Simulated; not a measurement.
Records of electronic-structure calculations.

```xyz
1
Lattice="0.000 1.890 1.890 1.890 0.000 1.890 1.890 1.890 0.000" Properties=species:S:1:pos:R:3 pbc="T T T" subject="Rh (Fm-3m, 1 atom in the cell): from the cell to its phonons" method="DFT PBEsol, scalar-relativistic, plane waves, PAW" program="unnamed code" settings_of_one_run="cutoff 420 eV, 20×20×20 k-mesh, 4×4×4 q-mesh, Methfessel-Paxton occupations, smearing width 0.15 eV" cost="4 runs, 2.8 min in all on 4 threads of Arm Neoverse V2, shared host (the runs of this entry)" notes="The database entry behind the starting cell differs from later determinations by our own check (an axis about 0.2 % short against later determinations). With no gap, or one that is small against the smearing, the frequencies hang on the k mesh and the smearing, most of all near Kohn anomalies. These are harmonic frequencies at zero temperature: anharmonic shifts, linewidths and thermal expansion are left out." space_group_after_relaxation_within_0p01_a="Fm-3m" volume_per_atom="13.5 Å³" electronic_character="no gap on this mesh" lowest_mode_on_the_q_mesh_acoustic_modes_at_gamma_apart="100 cm⁻¹" highest_frequency_on_the_path_or_at_a_solved_wavevector="250 cm⁻¹" zero_point_energy_per_atom="33.4 meV" heat_capacity_at_300_k="23.4 J/(mol atoms K)" vibrational_entropy_at_300_k="30.4 J/(mol atoms K)" debye_temperature_second_moment="343 K" imaginary_modes_on_the_4x4x4_q_mesh="none"
Rh    0.000    0.000    0.000
```

[Logs are printed without paths, hosts, clocks, repeated set-up lines and the standing remarks that a program may print on its own settings, such as how far it seeks lower states.]

[Hosts, paths, dates, database ids (printed as entryN), source tags and the programs' standing remarks are cut or masked in the printed files.]
